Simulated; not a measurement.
# The (111) face of fcc Sr (6-atom slab): surface electronic structure, part 2 of 4

How far below the vacuum do the levels of the (111) face of fcc Sr (6-atom slab) lie, and where along the normal do they sit?

DFT, PBE, plane-wave PAW, default files, scalar-relativistic (the session's first sound run).

So far, work function, upper face (eV): step 3 (relaxing the atoms) 2.58.

**4. Bands by layer**

This is the main run. States are solved along the surface zone's path and weighed by where they lie along the normal, since photoemission sees the top layers.

Contents of input.yaml:

```yaml
crystal:
  lattice:
    - [4.3025326315, 0.0, 0.0]
    - [2.1512663157, 3.7261025595, 0.0]
    - [0.0, 0.0, 33.5650159147]
  atoms:
    - { symbol: Sr, position: [0.0, 0.0, 0.755313024] }
    - { symbol: Sr, position: [0.3333333333, 0.3333333333, 0.6550854992] }
    - { symbol: Sr, position: [0.6666666667, 0.6666666667, 0.55233132] }
    - { symbol: Sr, position: [1.0, 0.0, 0.44766868] }
    - { symbol: Sr, position: [0.3333333333, 0.3333333333, 0.3449145008] }
    - { symbol: Sr, position: [0.6666666667, 0.6666666667, 0.244686976] }
kpoints:
  mp_grid: { grid: [12, 12, 1] }
scf:
  occupations: { method: fermi_dirac, width: 0.05 }
  n_extra_bands: 18
hamiltonian:
  xc: pbe
  pseudopotentials: { kind: paw }
output:
  forces: true
  write_potential: true
  volumetric_format: []
  efg: { contact_densities: true }
  dos:
    projected: true
    de: 0.05
    e_range: [-30, 12]
    method: { smearing: { sigma: 0.15, scheme: gaussian } }
  eigenstates:
    kpoints:
      - [-0.33333333, 0.33333333, 0.0]
      - [-0.36666667, 0.31666667, 0.0]
      - [-0.4, 0.3, 0.0]
      - [-0.43333333, 0.28333333, 0.0]
      - [-0.46666667, 0.26666667, 0.0]
      - [0.5, 0.25, 0.0]
      # [... 40 more points ...]
      - [-0.36666667, 0.26666667, 0.0]
      - [-0.35, 0.3, 0.0]
    e_range: [-8.0, 4.0]
    unfold:
      supercell_matrix: [[1, 0, 0], [0, 1, 0], [0, 0, 1]]
      layers:
        axis: 3
        edges: [0.125516, 0.294801, 0.449886, 0.550114, 0.705199, 0.874484]
```

On the command line:

```sh
$ dft run input.yaml --threads 2 --pin off --max-ram 4096MiB --backend cpu --events-out ev --progress --plain --runs-dir out
```

Numbers of over 12 decimals in the logs are rounded to 6 here.

The program printed:

```text
[...]
Crystal: 6 atoms, lattice volume = 538.104 Å³
Basis set: ecut = 420 eV, 10439 PW (Γ), exchange–correlation on 60×60×450 points (8 copies of the dense FFT grid, shifted against one another)
Bands: 48, of which v1, the nominal top of the filled ones, is band 30 counted from 1 (29 counted from 0)
Symmetry: 12 space group operations
[...]
k-points: 19 of 144
[...]
SCF iter   1: F=—  HF=-21264.744795 eV  |F-HF|=—  |Δ(HF+E_count)|=         —  Δρ=2.78e-3  dr2=3.45e0  ethr=1.77e-3  ⟨swp⟩=13.3  Hψ=6229  notcnv=0  defer=21
[...]
SCF iter   8: F=-21264.673611 eV  HF=-21264.673611 eV  |F-HF|=1.93e-9  |Δ(HF+E_count)|=   1.47e-8  Δρ=7.34e-7  dr2=1.23e-8  ethr=1.67e-10  ⟨swp⟩=22.8  Hψ=8103  notcnv=0
SCF 1 converged in 8 iterations: F = -21264.673611 eV  dr2 = 1.23e-8
[...]
SCF converged after 8 iterations
Free energy (F): -21264.673611 eV
[...]
Internal energy: -21264.605343 eV  (E = F + TS)
E sigma→0 (E₀):  -21264.639477 eV
Entropy (-TS):   -0.068268 eV (-11.378 meV/atom)
Fermi energy:    2.204990 eV
[...]
--- Forces (eV/Å), atoms counted from 1 ---
  atom   1  Sr    -0.00000000    -0.00000000     0.01329523
  atom   2  Sr    -0.00000000     0.00000000    -0.01058446
  atom   3  Sr     0.00000000     0.00000000    -0.04562952
  atom   4  Sr    -0.00000000    -0.00000000     0.04562952
  atom   5  Sr     0.00000000    -0.00000000     0.01058446
  atom   6  Sr     0.00000000     0.00000000    -0.01329523
  max |Σ_I F_I| component: 1.21e-17 eV/Å
[...]
atom   1  Sr V_zz =    +4.092914   η = 0.0000   by run symmetry: allowed
            electrostatic potential = -5499.960296 V   contact ρ = 401090.643375 e/Å³
  atom   2  Sr V_zz =    +1.675107   η = 0.0000   by run symmetry: allowed
            electrostatic potential = -5500.359049 V   contact ρ = 401087.846814 e/Å³
  atom   3  Sr V_zz =    +0.944235   η = 0.0000   by run symmetry: allowed
            electrostatic potential = -5500.280933 V   contact ρ = 401087.735884 e/Å³
  atom   4  Sr V_zz =    +0.944235   η = 0.0000   by run symmetry: allowed
            electrostatic potential = -5500.280933 V   contact ρ = 401087.735884 e/Å³
  atom   5  Sr V_zz =    +1.675107   η = 0.0000   by run symmetry: allowed
            electrostatic potential = -5500.359049 V   contact ρ = 401087.846814 e/Å³
  atom   6  Sr V_zz =    +4.092914   η = 0.0000   by run symmetry: allowed
            electrostatic potential = -5499.960296 V   contact ρ = 401090.643375 e/Å³
--- Band table (eV; the first three rows and the last of 19) ---
  k-point 0: bands = [... 26 lower, -0.7561, -0.2380, 0.3587, 0.8696, 2.3025, 2.4661, 2.7424, 3.1638, ... 14 higher]
  k-point 1: bands = [... 26 lower, -0.6630, -0.1469, 0.4491, 0.9653, 2.3061, 2.4928, 2.7661, 3.1658, ... 14 higher]
  k-point 2: bands = [... 26 lower, -0.3932, 0.1151, 0.7064, 1.2354, 2.3131, 2.5632, 2.8306, 3.1565, ... 14 higher]
  k-point 18: bands = [... 26 lower, 2.0136, 2.0371, 2.1265, 2.1265, 2.2990, 2.2997, 2.2997, 2.5477, ... 14 higher]
```

It took 45 s on 2 threads of Arm Neoverse V2, shared host; peak memory 1.2 GiB; 88 s of CPU time.

Numbers from this step:

| Item | Value |
| --- | --- |
| share of occupied states in no projected shell | 0.0561 of the occupied states in the window |
| DOS at the Fermi level | 8.579 states/eV/cell |

A(k,E), total over k along the path and E. Zero: Fermi level.

Values in eV⁻¹, 12 rows by 16 columns, each cell a mean:
```
 1.0  2.4  4.0  4.8  6.2  8.6  8.7  8.9  7.4  4.5  4.4  4.7  4.9  4.3  2.3  1.0
 7.5  6.8  6.5  7.4  5.1  2.9  2.5  2.7  3.7  6.7  6.5  4.9  4.6  5.1  6.9  7.6
10.5  8.4  6.0  3.2  2.8  3.0  3.1  3.0  2.8  2.8  4.5  6.7  6.7  6.6  7.0 10.2
 3.2  3.5  2.2  2.0  1.3  0.6  0.4  0.4  0.9  1.6  2.1  3.3  5.3  6.1  5.9  3.5
 0.3  1.4  2.9  2.0  1.7  1.9  1.9  2.0  1.7  1.9  2.4  3.0  1.7  0.9  0.4  0.3
 0.1  0.1  0.9  2.7  2.2  1.7  1.6  1.6  2.0  2.5  2.1  0.4  0.2  0.1  0.1  0.1
 0.1  0.1  0.1  0.4  1.9  2.8  2.7  2.8  2.4  1.1  0.2  0.1  0.1  0.1  0.1  0.1
 0.0  0.0  0.0  0.1  0.1  0.3  0.7  0.5  0.2  0.1  0.1  0.0  0.0  0.0  0.0  0.0
 0.0  0.0  0.0  0.0  0.0  0.1  0.1  0.1  0.1  0.0  0.0  0.0  0.0  0.0  0.0  0.0
 0.0  0.0  0.0  0.0  0.0  0.0  0.0  0.0  0.0  0.0  0.0  0.0  0.0  0.0  0.0  0.0
 0.0  0.0  0.0  0.0  0.0  0.0  0.0  0.0  0.0  0.0  0.0  0.0  0.0  0.0  0.0  0.0
 0.0  0.0  0.0  0.0  0.0  0.0  0.0  0.0  0.0  0.0  0.0  0.0  0.0  0.0  0.0  0.0
```
Columns: k along the path (Å⁻¹) from 0 to 2.30; rows upwards: E (eV) from -7.7 to 2.24.

A(k,E), top over k along the path and E. Zero: Fermi level.

Ten even steps from '_' (0.00 eV⁻¹) to '@' (2.83 eV⁻¹), each cell a mean:
```
______..--====----==%%@@@@@@%%++------============::..______
..::====::..::--++++--::....::==++--::............--==--....
##++--::::::==++--::..........::--====--::::::::::::::--**##
**##**++****++--::::::::::::::::::--==******++******######**
++++****==::::::::--------------::::::::--================++
++==::........________________________..::::........::==++++
__..::..........__________________........::--======--::..__
____............__________________........::::......________
________..............______................________________
__________..................__............__________________
____________..........................______________________
________________..................__________________________
____________________..........______________________________
____________________________________________________________
____________________________________________________________
____________________________________________________________
____________________________________________________________
____________________________________________________________
____________________________________________________________
____________________________________________________________
____________________________________________________________
____________________________________________________________
```
Columns: k along the path (Å⁻¹) from 0 to 2.30; rows upwards: E (eV) from -7.7 to 2.24.

A(k,E), middle over k along the path and E. Zero: Fermi level.

Values in eV⁻¹, 12 rows by 16 columns, each cell a mean:
```
0.11 0.19 0.48 0.64 0.84 1.09 1.03 1.09 1.00 0.58 0.58 0.61 0.61 0.52 0.25 0.11
1.03 1.16 1.15 1.13 0.73 0.42 0.38 0.39 0.52 1.01 1.02 0.82 0.74 0.78 0.99 1.03
1.70 1.26 0.76 0.44 0.34 0.33 0.33 0.33 0.33 0.37 0.63 0.97 1.03 1.03 1.16 1.66
0.52 0.56 0.37 0.31 0.20 0.09 0.05 0.06 0.15 0.25 0.34 0.49 0.82 0.95 0.94 0.57
0.04 0.24 0.47 0.27 0.26 0.33 0.33 0.34 0.28 0.25 0.35 0.50 0.30 0.16 0.06 0.04
0.02 0.02 0.16 0.43 0.34 0.21 0.18 0.18 0.30 0.40 0.35 0.07 0.02 0.02 0.02 0.02
0.01 0.01 0.02 0.08 0.30 0.44 0.42 0.45 0.37 0.20 0.03 0.01 0.01 0.01 0.01 0.01
0.01 0.01 0.01 0.01 0.02 0.06 0.15 0.10 0.03 0.01 0.01 0.01 0.01 0.01 0.01 0.01
0.00 0.00 0.00 0.01 0.01 0.01 0.01 0.01 0.01 0.01 0.01 0.00 0.00 0.00 0.00 0.00
0.00 0.00 0.00 0.00 0.00 0.01 0.01 0.01 0.00 0.00 0.00 0.00 0.00 0.00 0.00 0.00
0.00 0.00 0.00 0.00 0.00 0.00 0.00 0.00 0.00 0.00 0.00 0.00 0.00 0.00 0.00 0.00
0.00 0.00 0.00 0.00 0.00 0.00 0.00 0.00 0.00 0.00 0.00 0.00 0.00 0.00 0.00 0.00
```
Columns: k along the path (Å⁻¹) from 0 to 2.30; rows upwards: E (eV) from -7.7 to 2.24.

Peaks of A(k,E) at the labelled points: for each region the eleven nearest the zero at most, each over 6 % of that point's highest, and the highest may be left out; weight and spread sum the levels within three half widths or 0.3 eV, so near peaks share levels. Peaks of the spectral function, the first 40 of 71 rows:

| point | weight on | E (eV) | A (1/eV) | weight near the peak | rms spread of levels (eV) |
| --- | --- | --- | --- | --- | --- |
| K | total | -0.16 | 16.63 | 9 | 0.128 |
| K | total | 0.08 | 13.97 | 10 | 0.192 |
| K | total | 0.34 | 9.958 | 6 | 0.169 |
| K | total | 0.54 | 7.728 | 6 | 0.202 |
| K | total | 0.84 | 10.93 | 5 | 0.111 |
| K | total | 0.94 | 10.65 | 7 | 0.186 |
| K | total | 1.2 | 8.01 | 4 | 0.121 |
| K | top | -0.16 | 2.256 | 1.222 | 0.127 |
| K | top | 0.08 | 1.977 | 1.297 | 0.182 |
| K | top | 0.34 | 1.35 | 0.88 | 0.186 |
| K | top | 0.96 | 2.901 | 1.909 | 0.184 |
| K | top | 1.2 | 2.798 | 1.406 | 0.12 |
| K | middle | -0.2 | 2.544 | 1.702 | 0.144 |
| K | middle | 0.1 | 3.385 | 1.606 | 0.153 |
| K | middle | 0.82 | 2.215 | 1.008 | 0.124 |
| Γ | total | -3.36 | 4.012 | 2 | 0.109 |
| Γ | total | -2.96 | 3.633 | 1 | 0 |
| Γ | total | -2.44 | 3.504 | 1 | 0 |
| Γ | total | -1.84 | 3.477 | 1 | 0 |
| Γ | total | -1.34 | 3.425 | 1 | 0 |
| Γ | total | 0.12 | 4.454 | 2 | 0.082 |
| Γ | total | 0.26 | 4.642 | 3 | 0.182 |
| Γ | total | 0.54 | 4.073 | 2 | 0.138 |
| Γ | total | 0.96 | 3.873 | 1 | 0 |
| Γ | total | 1.4 | 4.025 | 1 | 0 |
| Γ | total | 2.28 | 21.75 | 11 | 0.1 |
| Γ | top | -3.36 | 0.719 | 0.266 | 0.097 |
| Γ | top | -2.96 | 0.874 | 0.249 | 0 |
| Γ | top | -2.44 | 0.803 | 0.232 | 0 |
| Γ | top | -1.84 | 0.638 | 0.185 | 0 |
| Γ | top | -1.34 | 0.367 | 0.1 | 0 |
| Γ | top | 0.26 | 1.442 | 0.813 | 0.168 |
| Γ | top | 0.54 | 0.969 | 0.581 | 0.135 |
| Γ | top | 0.96 | 0.776 | 0.198 | 0 |
| Γ | top | 1.4 | 0.751 | 0.183 | 0 |
| Γ | top | 2.16 | 4.667 | 2.095 | 0.106 |
| Γ | middle | -3.58 | 0.833 | 0.267 | 0.052 |
| Γ | middle | -2.96 | 0.85 | 0.254 | 0 |
| Γ | middle | -2.44 | 0.3 | 0.076 | 0 |
| Γ | middle | -1.84 | 0.547 | 0.158 | 0 |

The DOS has structure finer than the step of the table below, so its rows give means over 1 eV, whole bins alone (the curve runs from -21.0 to 2.02 eV). Peaks (eV: height): total -18.6: 77.3, 0.6: 18.3; Sr 4d* 0.6: 17.9; Sr 5s -2.3: 2.56, -1.8: 3.44, -1.3: 4.41; Sr 5p -2.3: 0.0351, -1.8: 0.0446, -1.4: 0.0421; Sr 4p -18.6: 77.1.

* holds the states left over by the projection beside any projected weight of its own. The DOS by E, zero at the Fermi level; means over each step; values in states/eV/cell:

| E (eV) | total | Sr 4d* | Sr 5s | Sr 5p | Sr 4p |
| --- | --- | --- | --- | --- | --- |
| -20 | 0 | 0 | 0 | 0 | 0 |
| -19 | 28.9 | 0 | 0.0759 | 0 | 28.9 |
| -18 | 7.05 | 0 | 0.0127 | 0 | 7.04 |
| -17 | 0 | 0 | 0 | 0 | 0 |
| -16 | 0 | 0 | 0 | 0 | 0 |
| -15 | 0 | 0 | 0 | 0 | 0 |
| -14 | 0 | 0 | 0 | 0 | 0 |
| -13 | 0 | 0 | 0 | 0 | 0 |
| -12 | 0 | 0 | 0 | 0 | 0 |
| -11 | 0 | 0 | 0 | 0 | 0 |
| -10 | 0 | 0 | 0 | 0 | 0 |
| -9 | 0 | 0 | 0 | 0 | 0 |
| -8 | 0 | 0 | 0 | 0 | 0 |
| -7 | 0 | 0 | 0 | 0 | 0 |
| -6 | 0 | 0 | 0 | 0 | 0 |
| -5 | 0 | 0 | 0 | 0 | 0 |
| -4 | 0.0548 | 6.5e-5 | 0.0546 | 1.6e-4 | 0 |
| -3 | 1.29 | 0.00838 | 1.27 | 0.0128 | 0 |
| -2 | 2.78 | 0.101 | 2.64 | 0.0346 | 0 |
| -1 | 5.09 | 0.942 | 4.12 | 0.0301 | 0 |
| 0 | 9.15 | 7.56 | 1.58 | 0.00553 | 0 |
| 1 | 12.6 | 12.4 | 0.207 | 0.00212 | 0 |

Sums over each group's atoms; a table of it gives point samples, which can step over narrow peaks. DOS of the group against E, zero at the Fermi level; 7 of 12 lines; values in states/eV:

| E (eV) | other layers: Sr 5s | layer 1: Sr 5s | layer 3: Sr 5s | layer 2: Sr 5s | other layers: Sr 5p | layer 2: Sr 5p | layer 3: Sr 5p |
| --- | --- | --- | --- | --- | --- | --- | --- |
| -20 | 0 | 0 | 0 | 0 | 0 | 0 | 0 |
| -19 | 0.0342 | 0.0184 | 0.00253 | 0.0133 | 0 | 0 | 0 |
| -18 | 3.2e-5 | 7.7e-6 | 6.8e-6 | 1.7e-5 | 0 | 0 | 0 |
| -17 | 0 | 0 | 0 | 0 | 0 | 0 | 0 |
| -16 | 0 | 0 | 0 | 0 | 0 | 0 | 0 |
| -15 | 0 | 0 | 0 | 0 | 0 | 0 | 0 |
| -14 | 0 | 0 | 0 | 0 | 0 | 0 | 0 |
| -13 | 0 | 0 | 0 | 0 | 0 | 0 | 0 |
| -12 | 0 | 0 | 0 | 0 | 0 | 0 | 0 |
| -11 | 0 | 0 | 0 | 0 | 0 | 0 | 0 |
| -10 | 0 | 0 | 0 | 0 | 0 | 0 | 0 |
| -9 | 0 | 0 | 0 | 0 | 0 | 0 | 0 |
| -8 | 0 | 0 | 0 | 0 | 0 | 0 | 0 |
| -7 | 0 | 0 | 0 | 0 | 0 | 0 | 0 |
| -6 | 0 | 0 | 0 | 0 | 0 | 0 | 0 |
| -5 | 0 | 0 | 0 | 0 | 0 | 0 | 0 |
| -4 | 2.8e-4 | 3.7e-5 | 1.4e-4 | 1.0e-4 | 4.4e-7 | 1.2e-7 | 7.3e-8 |
| -3 | 0.664 | 0.189 | 0.221 | 0.255 | 0.00644 | 0.00252 | 0.00246 |
| -2 | 1.30 | 0.462 | 0.462 | 0.376 | 0.0178 | 0.00692 | 0.00641 |
| -1 | 2.12 | 0.706 | 0.713 | 0.704 | 0.0152 | 0.00510 | 0.00527 |
| 0 | 0.644 | 0.220 | 0.223 | 0.201 | 0.00206 | 7.1e-4 | 6.0e-4 |
| 1 | 0.0876 | 0.0276 | 0.0334 | 0.0267 | 0.00126 | 5.5e-4 | 5.5e-4 |

Simulated valence spectra by photon energy, shown to 13 eV, since a deeper line would dwarf them at some energies; the 100 % can be that line's tail at the edge; this run's widths, added to any smearing of the DOS itself: Gaussian 0.2 eV, Lorentzian 0.1 eV. Intensity against binding energy, zero at the Fermi level; values in % of the maximum within 13 eV:

| binding energy (eV) | 21.2 eV | 100 eV | 150 eV | 1486.7 eV | 8047.8 eV |
| --- | --- | --- | --- | --- | --- |
| -1 | 0.860 | 1.08 | 1.18 | 1.35 | 1.02 |
| 0 | 76.2 | 44.5 | 72.0 | 59.0 | 25.5 |
| 1 | 30.2 | 92.4 | 70.9 | 86.1 | 98.8 |
| 2 | 5.29 | 53.6 | 33.6 | 46.3 | 61.1 |
| 3 | 1.41 | 26.4 | 16.0 | 23.3 | 31.7 |
| 4 | 0.162 | 1.11 | 0.813 | 1.38 | 1.40 |
| 5 | 0.0841 | 0.437 | 0.390 | 0.822 | 0.602 |
| 6 | 0.0542 | 0.306 | 0.312 | 0.772 | 0.473 |
| 7 | 0.0381 | 0.262 | 0.297 | 0.821 | 0.450 |
| 8 | 0.0283 | 0.255 | 0.311 | 0.927 | 0.475 |
| 9 | 0.0219 | 0.271 | 0.348 | 1.09 | 0.535 |
| 10 | 0.0174 | 0.307 | 0.410 | 1.33 | 0.635 |
| 11 | 0.0142 | 0.368 | 0.505 | 1.68 | 0.786 |
| 12 | - | 0.467 | 0.652 | 2.20 | 1.02 |

Maxima picked by a test of local sharpness, so broad peaks and shoulders can be missing; peaks within 0.45 eV of a curve's cut are left out. Valence peaks, by row:

| photon energy (eV) | binding energy (eV) | height (% of the maximum within 13 eV) | main shell | its share (%) |
| --- | --- | --- | --- | --- |
| 21.2 | 0.1 | 100 | Sr 4d* | 98.96 |
| 100 | 18.85 | 1557 | Sr 4p | 99.86 |
| 100 | 18.65 | 1548 | Sr 4p | 99.83 |
| 100 | 2.25 | 49.46 | Sr 5s | 98.27 |
| 100 | 1.75 | 66.13 | Sr 5s | 96.75 |
| 100 | 0.6 | 100 | Sr 5s | 80.6 |
| 150 | 18.6 | 2324 | Sr 4p | 99.93 |
| 150 | 0.5 | 96.11 | Sr 4d* | 54.11 |
| 150 | 0.15 | 100 | Sr 4d* | 78.67 |
| 1487 | 18.6 | 9072 | Sr 4p | 99.97 |
| 1487 | 1.75 | 57.2 | Sr 5s | 93.15 |
| 1487 | 0.55 | 100 | Sr 5s | 64.99 |
| 8048 | 18.6 | 4168 | Sr 4p | 99.92 |
| 8048 | 2.25 | 56.25 | Sr 5s | 99.4 |
| 8048 | 1.75 | 74.44 | Sr 5s | 99.33 |
| 8048 | 0.85 | 100 | Sr 5s | 98.33 |

The planar mean, electrostatic potential oscillates, so the rows of the table below give means over windows of 3.43 Å about each position, cut where the curve ends. Its maxima inside the range that stand out by 2 % of the span (Å: eV): 9.8: 1.38, 13.3: 1.51, 16.9: 1.61, 20.3: 1.51, 23.7: 1.38. Its minima: 8.2: -14.6, 11.6: -14.3, 15.1: -14.5, 18.5: -14.5, 21.9: -14.3, 25.4: -14.6.

From the Fermi level. The planar mean, electrostatic potential by z; means over each step:

| z (Å) | planar mean, electrostatic potential (eV) |
| --- | --- |
| 1.72 | 2.58 |
| 5.15 | 2.20 |
| 8.58 | -4.30 |
| 12.01 | -4.07 |
| 15.44 | -4.07 |
| 18.87 | -4.10 |
| 22.30 | -4.10 |
| 25.73 | -4.27 |
| 29.16 | 2.48 |
| 32.59 | 2.58 |

Window up to 2.0 eV. Shell moments, by row:

| element | shell | occupied states an atom | centre of occupied part (eV) | rms width of occupied part (eV) | centre up to the window's top (eV) | rms width up to the window's top (eV) |
| --- | --- | --- | --- | --- | --- | --- |
| Sr | 5s | 1.567 | -1.615 | 1.871 | -1.481 | 1.891 |
| Sr | 4p | 5.985 | -18.69 | 0.2026 | -18.69 | 0.2026 |
| Sr | 4d* | 0.4495 | -0.4824 | 0.4736 | 0.8046 | 0.7154 |

Recipe: projected DOS times atomic cross section and asymmetry factor (linear light, 0° from the polarisation), occupied states only, Fermi edge at 300 K, a Lorentzian width of 0.1 eV growing by 0 eV per eV of binding energy, and a resolution of 0.2 eV. Each atom is damped by exp[−depth/(λ cos θ)], θ = 0° from the normal, λ from the universal curve. Curves are cut 10 eV under the photon energy, above any shell that the free atom's threshold puts out of reach, or at the lower edge of the window: 11.2 eV at 21.2 eV, 21 eV at 100 eV, 21 eV at 150 eV, 21 eV at 1486.7 eV and 21 eV at 8047.8 eV. A star in tables and legends marks shells that hold the states left over by the projection (5.6 % of the filled ones), a stand-in for orbitals that the files don't project on. Matrix elements of the solid and inelastic losses aren't modelled, nor non-dipole terms, which matter above 3 keV.

How the area divides among the shells (%):

| shell | 21.2 eV | 100 eV | 150 eV | 1486.7 eV | 8047.8 eV |
| --- | --- | --- | --- | --- | --- |
| Sr 5s | 6.7 | 13.2 | 5.8 | 2.6 | 7.6 |
| Sr 4p | 0.0 | 84.7 | 90.5 | 96.6 | 92.3 |
| Sr 4d* | 93.2 | 2.1 | 3.7 | 0.8 | 0.1 |

Cross sections used, in Mb an electron:

| shell | 21.2 eV | 100 eV | 150 eV | 1486.7 eV | 8047.8 eV |
| --- | --- | --- | --- | --- | --- |
| Sr 5s | 0.031 | 0.011 | 0.0066 | 1.6e-4 | 5.2e-6 |
| Sr 4p | - | 0.056 | 0.046 | 0.0018 | 2.3e-5 |
| Sr 4d* | 2.5 | 0.023 | 0.028 | 2.4e-4 | 5.6e-7 |

[end of part 2 of 4]

[Logs are printed without paths, hosts, clocks, repeated set-up lines and the standing remarks that a program may print on its own settings, such as how far it seeks lower states.]

[Hosts, paths, dates, database ids (printed as entryN), source tags and the programs' standing remarks are cut or masked in the printed files.]

[Maps of the electrostatic potential energy from the program leave out the sawtooth potential of an applied field or a dipole correction, so their vacuum need not be flat; work functions include it.]
